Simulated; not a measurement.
**Sensitivity of the G0W0 gap of CaSnO3 (Megawite)**

Aim: change settings of a G0W0 run on CaSnO3 (Megawite) and see what moves.

Main program and level: unnamed code; G0W0 on LDA, plane waves, PAW.

## 1. Starting point

The structure is orthorhombic, space group Pnma (No. 62). The conventional cell has a = 5.681 Å, b = 7.906 Å, c = 5.532 Å, α = 90.00°, β = 90.00°, γ = 90.00°. Nearest to Ca lie 8 O at 2.34 to 2.79 Å. Sn has 6 O at 2.06 Å nearest. O has 2 Sn at 2.06 Å and 2 Ca at 2.34 to 2.41 Å nearest. Nearest to O lie 2 Sn at 2.06 Å and 3 Ca at 2.36 to 2.79 Å. Farther neighbours and most contacts between anions are not listed.

The cell and positions come from the Crystallography Open Database and are kept as given unless a step says otherwise. The default PAW set here is soft_2. Its files were made with PBE.

## 2. The base run: 2×2×2 mesh, 434 empty bands, screening to 84 eV

Now the one-shot GW correction: screening in the RPA, then the self-energy of the levels asked for.

Contents of input.yaml:

```yaml
crystal:
  lattice:
    - [5.681, 0.0, 0.0]
    - [0.0, 7.906, 0.0]
    - [0.0, 0.0, 5.532]
  atoms:
    - { symbol: Ca, position: [0.0509, 0.25, 0.9869] }
    - { symbol: Ca, position: [0.9491, 0.75, 0.0131] }
    - { symbol: Ca, position: [0.4491, 0.75, 0.4869] }
    - { symbol: Ca, position: [0.5509, 0.25, 0.5131] }
    - { symbol: Sn, position: [0.5, 0.0, 0.0] }
    - { symbol: Sn, position: [0.5, 0.5, 0.0] }
    - { symbol: Sn, position: [0.0, 0.0, 0.5] }
    - { symbol: Sn, position: [0.0, 0.5, 0.5] }
    - { symbol: O, position: [0.4615, 0.25, 0.0994] }
    - { symbol: O, position: [0.5385, 0.75, 0.9006] }
    - { symbol: O, position: [0.0385, 0.75, 0.5994] }
    - { symbol: O, position: [0.9615, 0.25, 0.4006] }
    - { symbol: O, position: [0.2981, 0.0514, 0.6992] }
    - { symbol: O, position: [0.7019, 0.5514, 0.3008] }
    - { symbol: O, position: [0.2019, 0.9486, 0.1992] }
    - { symbol: O, position: [0.7981, 0.4486, 0.8008] }
    - { symbol: O, position: [0.7019, 0.9486, 0.3008] }
    - { symbol: O, position: [0.2981, 0.4486, 0.6992] }
    - { symbol: O, position: [0.7981, 0.0514, 0.8008] }
    - { symbol: O, position: [0.2019, 0.5514, 0.1992] }
kpoints:
  mp_grid: { grid: [2, 2, 2] }
hamiltonian:
  xc: lda
scf:
  occupations: { method: fixed }
gw:
  n_empty_bands: 434
  ecut_chi: 84
  qp_bands: [v4, c4]
  qp_kpoints: band_edges
  screening: { model: contour_deformation }
```

Run with:

```
$ dft run input.yaml --threads 24 --pin off --max-ram 82944MiB --backend cuda --events-out ev --progress --plain --runs-dir out --devices 1 --max-vram 78GiB
```

Numbers of over 12 decimals in the logs are rounded to 6 here.

The program printed:

```text
GPUs: using 1 of 1 available (devices: 1).
Engine: dft, aarch64-unknown-linux-gnu
Pseudopotentials: kind: paw
Pseudopotential: Ca, paw, valence charge 10, recommended cutoff 420 eV (normal), Ca.paw
Pseudopotential: Sn, paw, valence charge 14, recommended cutoff 420 eV (normal), Sn.paw
Pseudopotential: O, paw, valence charge 6, recommended cutoff 420 eV (normal), O.paw
Functional definition: SPW92
  exchange = slater_x
  correlation = pw_c
[...]
Crystal: 20 atoms, lattice volume = 248.464 Å³
Basis set: ecut = 420 eV, 4871 PW (Γ)
Bands: 104, of which v1, the nominal top of the filled ones, is band 84 counted from 1 (83 counted from 0)
Symmetry: 8 space group operations
Space group: Pnma (ITA 62), of the structure as read, at distance tolerance 6.3e-5 Å
k-points: 8
Non-local potential: Ca, projectors of the file, l = 0: 3, l = 1: 2, l = 2: 2
Non-local potential: Sn, projectors of the file, l = 0: 2, l = 1: 2, l = 2: 2, l = 3: 2
Non-local potential: O, projectors of the file, l = 0: 2, l = 1: 2, l = 2: 1
PAW form: soft (Blöchl's): semilocal exchange-correlation on the pseudo side does not see the compensation charge
PAW frozen core: Ca, regenerated for the run's functional, and the local potential with it (the file was generated under x = pbe(κ = 0.804, μ = 0.219515), c = pbe(β = 0.066725))
PAW frozen core: Sn, regenerated for the run's functional, and the local potential with it (the file was generated under x = pbe(κ = 0.804, μ = 0.219515), c = pbe(β = 0.066725))
PAW frozen core: O, regenerated for the run's functional, and the local potential with it (the file was generated under x = pbe(κ = 0.804, μ = 0.219515), c = pbe(β = 0.066725))
PAW one-centre angular grid: Ca, 110 points (default); XC on 64 Gauss nodes
PAW one-centre angular grid: Sn, 590 points (default); XC on 64 Gauss nodes
PAW one-centre angular grid: O, 110 points (default); XC on 64 Gauss nodes
Initial density: superposition of atomic densities (neutral atoms: chi_scale 0, normalization atom), corrected by the library's trained network
Initial wavefunctions: pseudopotential atomic-orbital guess
[...]
Functional: x = slater, c = lda
SCF iter   1: F=—  HF=-37288.880539 eV  |F-HF|=—  |Δ(HF+E_count)|=         —  Δρ=1.80e-2  dr2=6.89e-1  ethr=1.77e-3  ⟨swp⟩=4.6  Hψ=2919  notcnv=0  defer=138
preconditioner: auto → Resta (q_TF=auto, 2.556 Å⁻¹)  ε∞=3.7  [insulator: Δε(μ)=2.417 eV  Ē_g=17.991 eV  n_scr=66 (ndim 8)  ℏωp=29.8 eV  f_vac=0.004  ε∞_Penn≈3.7]
SCF iter   2: F=—  HF=-37288.697528 eV  |F-HF|=—  |Δ(HF+E_count)|=   1.83e-1  Δρ=5.14e-3  dr2=2.43e-2  ethr=4.10e-4  ⟨swp⟩=2.0  Hψ=1251  notcnv=0  defer=140
SCF iter   3: F=—  HF=-37288.690241 eV  |F-HF|=—  |Δ(HF+E_count)|=   7.29e-3  Δρ=2.22e-3  dr2=6.33e-3  ethr=1.45e-5  ⟨swp⟩=2.2  Hψ=1374  notcnv=0  defer=140
SCF iter   4: F=—  HF=-37288.688667 eV  |F-HF|=—  |Δ(HF+E_count)|=   1.57e-3  Δρ=1.00e-3  dr2=1.44e-3  ethr=3.76e-6  ⟨swp⟩=1.4  Hψ=722  notcnv=0  defer=140
SCF iter   5: F=—  HF=-37288.688167 eV  |F-HF|=—  |Δ(HF+E_count)|=   5.00e-4  Δρ=2.10e-4  dr2=8.00e-5  ethr=8.54e-7  ⟨swp⟩=2.0  Hψ=876  notcnv=0  defer=140
SCF iter   6: F=—  HF=-37288.688148 eV  |F-HF|=—  |Δ(HF+E_count)|=   1.95e-5  Δρ=2.64e-5  dr2=1.37e-6  ethr=4.76e-8  ⟨swp⟩=3.0  Hψ=1601  notcnv=0  defer=130
SCF iter   7: F=—  HF=-37288.688148 eV  |F-HF|=—  |Δ(HF+E_count)|=   2.51e-7  Δρ=7.60e-6  dr2=1.38e-7  ethr=5.95e-11  ⟨swp⟩=16.0  Hψ=5119  notcnv=0
SCF iter   8: F=-37288.688147 eV  HF=-37288.688148 eV  |F-HF|=5.85e-8  |Δ(HF+E_count)|=   1.28e-8  Δρ=5.56e-6  dr2=6.57e-8  ethr=5.95e-11  ⟨swp⟩=3.0  Hψ=1764  notcnv=0
SCF 1 converged in 8 iterations: F = -37288.688147 eV  dr2 = 6.57e-8
[...]
NSCF: frozen V_eff on 8 k-points
[...]
SCF converged after 8 iterations
[...]
0    88     14.6077    -8.9204    -4.7437   -15.5367  0.8118    16.5449    16.4804  root
     1    81      8.0150   -26.0567     4.7804   -20.8902  0.7518     7.6265     7.6290  root
     1    82      8.0150   -26.0567     4.7804   -20.8902  0.7518     7.6265     7.6290  root
     1    83      8.2107   -25.9489     5.0051   -20.4838  0.7497     7.7471     7.7507  root
     1    84      8.2107   -25.9489     5.0051   -20.4838  0.7497     7.7471     7.7507  root
     1    85     12.7145   -14.6396    -3.7077   -19.8827  0.8030    14.2813    14.2500  root
     1    86     12.7145   -14.6396    -3.7077   -19.8827  0.8030    14.2813    14.2500  root
     1    87     14.4087   -13.9277    -4.3553   -19.9859  0.7923    16.1604    16.1116  root
[...]
7    85     14.1247   -14.7307    -4.1589   -20.6067  0.7897    15.8930    15.8418  root
     7    86     14.1247   -14.7307    -4.1589   -20.6067  0.7897    15.8930    15.8418  root
     7    87     14.1247   -14.7307    -4.1589   -20.6067  0.7897    15.8930    15.8418  root
     7    88     14.1247   -14.7307    -4.1589   -20.6067  0.7897    15.8930    15.8418  root
```

It took 4.8 s on 1 × NVIDIA GB200 (shared by 2 runs) with 24 threads of Arm Neoverse V2, shared host; peak memory 1.9 GiB; 14 s of CPU time.

In the SCF lines HF is the Harris–Foulkes energy and dr2 the Hartree energy of the density residual, in eV; the loop may stop once dr2 is under the threshold and the program's other checks hold. Hψ counts applications of the Hamiltonian.

Numbers from this step:

```yaml
bands_summed: 518
rpa_eps_infinity_on_this_mesh_eigenvalues: 4.422, 4.430, 4.619
plane_waves_in_the_screening_matrix: 427
q_points_in_the_mesh: 8
g0w0_gap_on_the_mesh: 4.112 eV
k_of_the_valence_top: -0.5, 0, -0.5
k_of_the_conduction_bottom: 0, 0, 0
starting_gap_on_the_mesh: 2.523 eV
z_at_the_valence_top: 0.7519
z_at_the_conduction_bottom: 0.8047
least_direct_g0w0_gap_on_the_computed_points: 4.205 eV
```

The gap on the mesh goes from 2.52 eV to 4.11 eV, a correction of +1.59 eV. Between the two edge states, bare exchange in place of the xc potential would open the gap by 9.21 eV, and correlation takes back 7.62 eV.

## 3. Variant: wavefunction cutoff

Edit input.yaml of step 2 so:

```diff
@@ -33,4 +33,4 @@
 gw:
-  n_empty_bands: 434
-  ecut_chi: 84
+  n_empty_bands: 564
+  ecut_chi: 100
   qp_bands: [v4, c4]
@@ -38 +38,3 @@
   screening: { model: contour_deformation }
+basis:
+  ecutwfc: 600
```

The program printed:

```text
GPUs: using 1 of 1 available (devices: 1).
[...]
Crystal: 20 atoms, lattice volume = 248.464 Å³
Basis set: ecut = 600 eV, 8303 PW (Γ)
Bands: 104, of which v1, the nominal top of the filled ones, is band 84 counted from 1 (83 counted from 0)
Symmetry: 8 space group operations
[...]
k-points: 8
[...]
SCF iter   1: F=—  HF=-37289.009861 eV  |F-HF|=—  |Δ(HF+E_count)|=         —  Δρ=1.78e-2  dr2=6.79e-1  ethr=1.77e-3  ⟨swp⟩=4.6  Hψ=2945  notcnv=0  defer=138
[...]
SCF iter   8: F=-37288.819957 eV  HF=-37288.819957 eV  |F-HF|=5.49e-9  |Δ(HF+E_count)|=   1.35e-8  Δρ=2.04e-6  dr2=1.00e-8  ethr=5.95e-11  ⟨swp⟩=15.0  Hψ=4678  notcnv=0
SCF 1 converged in 8 iterations: F = -37288.819957 eV  dr2 = 1.00e-8
[...]
NSCF: frozen V_eff on 8 k-points
[...]
SCF converged after 8 iterations
[...]
0    88     14.6076    -8.9194    -4.8048   -15.5361  0.8113    16.4778    16.4195  root
     1    81      8.0153   -26.0575     4.6943   -20.8938  0.7504     7.5422     7.5459  root
     1    82      8.0153   -26.0575     4.6943   -20.8938  0.7504     7.5422     7.5459  root
     1    83      8.2109   -25.9489     4.9230   -20.4864  0.7485     7.6663     7.6714  root
     1    84      8.2109   -25.9489     4.9230   -20.4864  0.7485     7.6663     7.6714  root
     1    85     12.7160   -14.6381    -3.8000   -19.8825  0.8015    14.1868    14.1604  root
     1    86     12.7160   -14.6381    -3.8000   -19.8825  0.8015    14.1868    14.1604  root
     1    87     14.4103   -13.9268    -4.4561   -19.9859  0.7909    16.0565    16.0134  root
[...]
7    85     14.1262   -14.7299    -4.2585   -20.6072  0.7883    15.7867    15.7450  root
     7    86     14.1262   -14.7299    -4.2585   -20.6072  0.7883    15.7867    15.7450  root
     7    87     14.1262   -14.7299    -4.2585   -20.6072  0.7883    15.7867    15.7450  root
     7    88     14.1262   -14.7299    -4.2585   -20.6072  0.7883    15.7867    15.7450  root
```

Wall time 7.7 s (1 × NVIDIA GB200 (shared by 2 runs) with 24 threads); peak memory 2.6 GiB; 22 s of CPU time.

The G0W0 gap on the mesh is 4.126 eV.

Against the base:

```csv
setting,base,variant
empty bands,434,564
screening cutoff (eV),84,100
typed cutoff,-,600
```

```csv
quantity,variant,base
starting gap on the mesh,2.524,2.523
G0W0 gap on the mesh,4.126,4.112
least direct G0W0 gap on the computed points,4.221,4.205
Z at the valence top,0.751,0.752
Z at the conduction bottom,0.803,0.805
```

## 4. Variant: static remainder

This step: G0W0 on LDA, plane waves, norm-conserving pseudopotentials.

Edit input.yaml of step 3 so:

```diff
@@ -30,2 +30,3 @@
   xc: lda
+  pseudopotentials: { kind: nc }
 scf:
@@ -33,3 +34,3 @@
 gw:
-  n_empty_bands: 564
+  n_empty_bands: 262
   ecut_chi: 100
@@ -38,3 +39,2 @@
   screening: { model: contour_deformation }
-basis:
-  ecutwfc: 600
+  static_remainder: true
```

The program printed:

```text
Warning: gw takes pair_densities: pseudo, which can misplace gaps by tens of per cent, since gw.static_remainder lacks the terms of the atoms
GPUs: using 1 of 1 available (devices: 1).
[...]
Crystal: 20 atoms, lattice volume = 248.464 Å³
Basis set: ecut = 1142.878222 eV, 21799 PW (Γ)
Bands: 104, of which v1, the nominal top of the filled ones, is band 84 counted from 1 (83 counted from 0)
Symmetry: 8 space group operations
[...]
k-points: 8
[...]
SCF iter   1: F=—  HF=-18180.899521 eV  |F-HF|=—  |Δ(HF+E_count)|=         —  Δρ=7.35e-2  dr2=1.63e1  ethr=3.10e-3  ⟨swp⟩=11.6  Hψ=4635  notcnv=0  defer=136
[...]
SCF iter   9: F=-18173.766242 eV  HF=-18173.766242 eV  |F-HF|=1.41e-8  |Δ(HF+E_count)|=   8.85e-8  Δρ=4.95e-6  dr2=4.71e-8  ethr=5.95e-11  ⟨swp⟩=16.9  Hψ=5862  notcnv=0
SCF 1 converged in 9 iterations: F = -18173.766242 eV  dr2 = 4.71e-8
[...]
G₀W₀ screening: q 1/8
[... further progress lines ...]
SCF converged after 9 iterations
Free energy (F): -18173.766242 eV
[...]
Internal energy: -18173.766242 eV  (E = F + TS)
E sigma→0 (E₀):  -18173.766242 eV
Fermi energy:    8.530184 eV
[...]
0    88     14.8223    -8.1537    -4.8200   -14.2874  0.8110    16.1633    16.1360  root
     1    81      8.2107   -24.8878     4.5103   -19.4926  0.7505     7.3111     7.3260  root
     1    82      8.2107   -24.8878     4.5103   -19.4926  0.7505     7.3111     7.3260  root
     1    83      8.4124   -25.0792     4.7717   -19.3143  0.7489     7.4002     7.4192  root
     1    84      8.4124   -25.0792     4.7717   -19.3143  0.7489     7.4002     7.4192  root
     1    85     12.8824   -12.8109    -3.7419   -17.2679  0.8001    13.6033    13.5975  root
     1    86     12.8824   -12.8109    -3.7419   -17.2679  0.8001    13.6033    13.5975  root
     1    87     14.5684   -12.1211    -4.3960   -17.3879  0.7898    15.4521    15.4392  root
[...]
7    85     14.2819   -12.8053    -4.2601   -17.9720  0.7872    15.1967    15.1885  root
     7    86     14.2819   -12.8053    -4.2601   -17.9720  0.7872    15.1967    15.1885  root
     7    87     14.2819   -12.8053    -4.2601   -17.9720  0.7872    15.1967    15.1885  root
     7    88     14.2819   -12.8053    -4.2601   -17.9720  0.7872    15.1967    15.1885  root
```

The job ended after 5.5 s (1 × NVIDIA GB200 (shared by 2 runs) with 24 threads; peak memory 2.9 GiB).

Against the base:

```
              setting         base          variant
                files  default PAW  norm-conserving
          empty bands          434              262
screening cutoff (eV)           84              100
     static remainder            -             true
```

```csv
quantity,variant,base
starting gap on the mesh,2.512,2.523
G0W0 gap on the mesh,3.914,4.112
least direct G0W0 gap on the computed points,4.002,4.205
Z at the valence top,0.751,0.752
Z at the conduction bottom,0.801,0.805
```

## 5. What came out

| Property | Result |
| --- | --- |
| base | 4.11 eV, 4.8 s |
| wavefunction cutoff | 4.13 eV, 7.7 s |
| static remainder | 3.91 eV, 5.5 s |

In words: Wavefunction cutoff: the gap moves by +0.01 eV (the plane-wave cutoff goes from 420 to 600 eV). The variant differs from the base in empty bands, screening cutoff and typed cutoff together, so the change can't be laid to one of them. Static remainder: the gap moves by −0.20 eV (the plane-wave cutoff goes from 420 to 1142.88 eV); such settings are too crude to quote. The variant differs from the base in files, empty bands, screening cutoff and static remainder together, so the change can't be laid to one of them. This option needs pseudo pair densities, which the log warns can misplace gaps. All runs here use a coarse mesh and modest cutoffs; they test settings and are not final values. The 2×2×2 mesh is coarse for this cell (its supercell is 11 Å along the shortest edge). The RPA ε∞ on it, from the LDA start, is 4.42, 4.43 and 4.62; such meshes misread the long-range screening, most where the gap is narrow. The many-body steps are scalar-relativistic: spin-orbit coupling is not in them.

[Paths, hosts, dates, memory and timing lines, banners, echoed tables and standing remarks are left out of the program output.]

[Logs are printed without paths, hosts, clocks, repeated set-up lines and the standing remarks that a program may print on its own settings, such as how far it seeks lower states.]

[Runs of the session that timed out or met a known fault of the program may be left out.]

[Cells called generated may have been cut or substituted from an entry of the Crystallography Open Database or the Materials Project.]

[Hosts, paths, dates, database ids (printed as entryN), source tags and the programs' standing remarks are cut or masked in the printed files.]
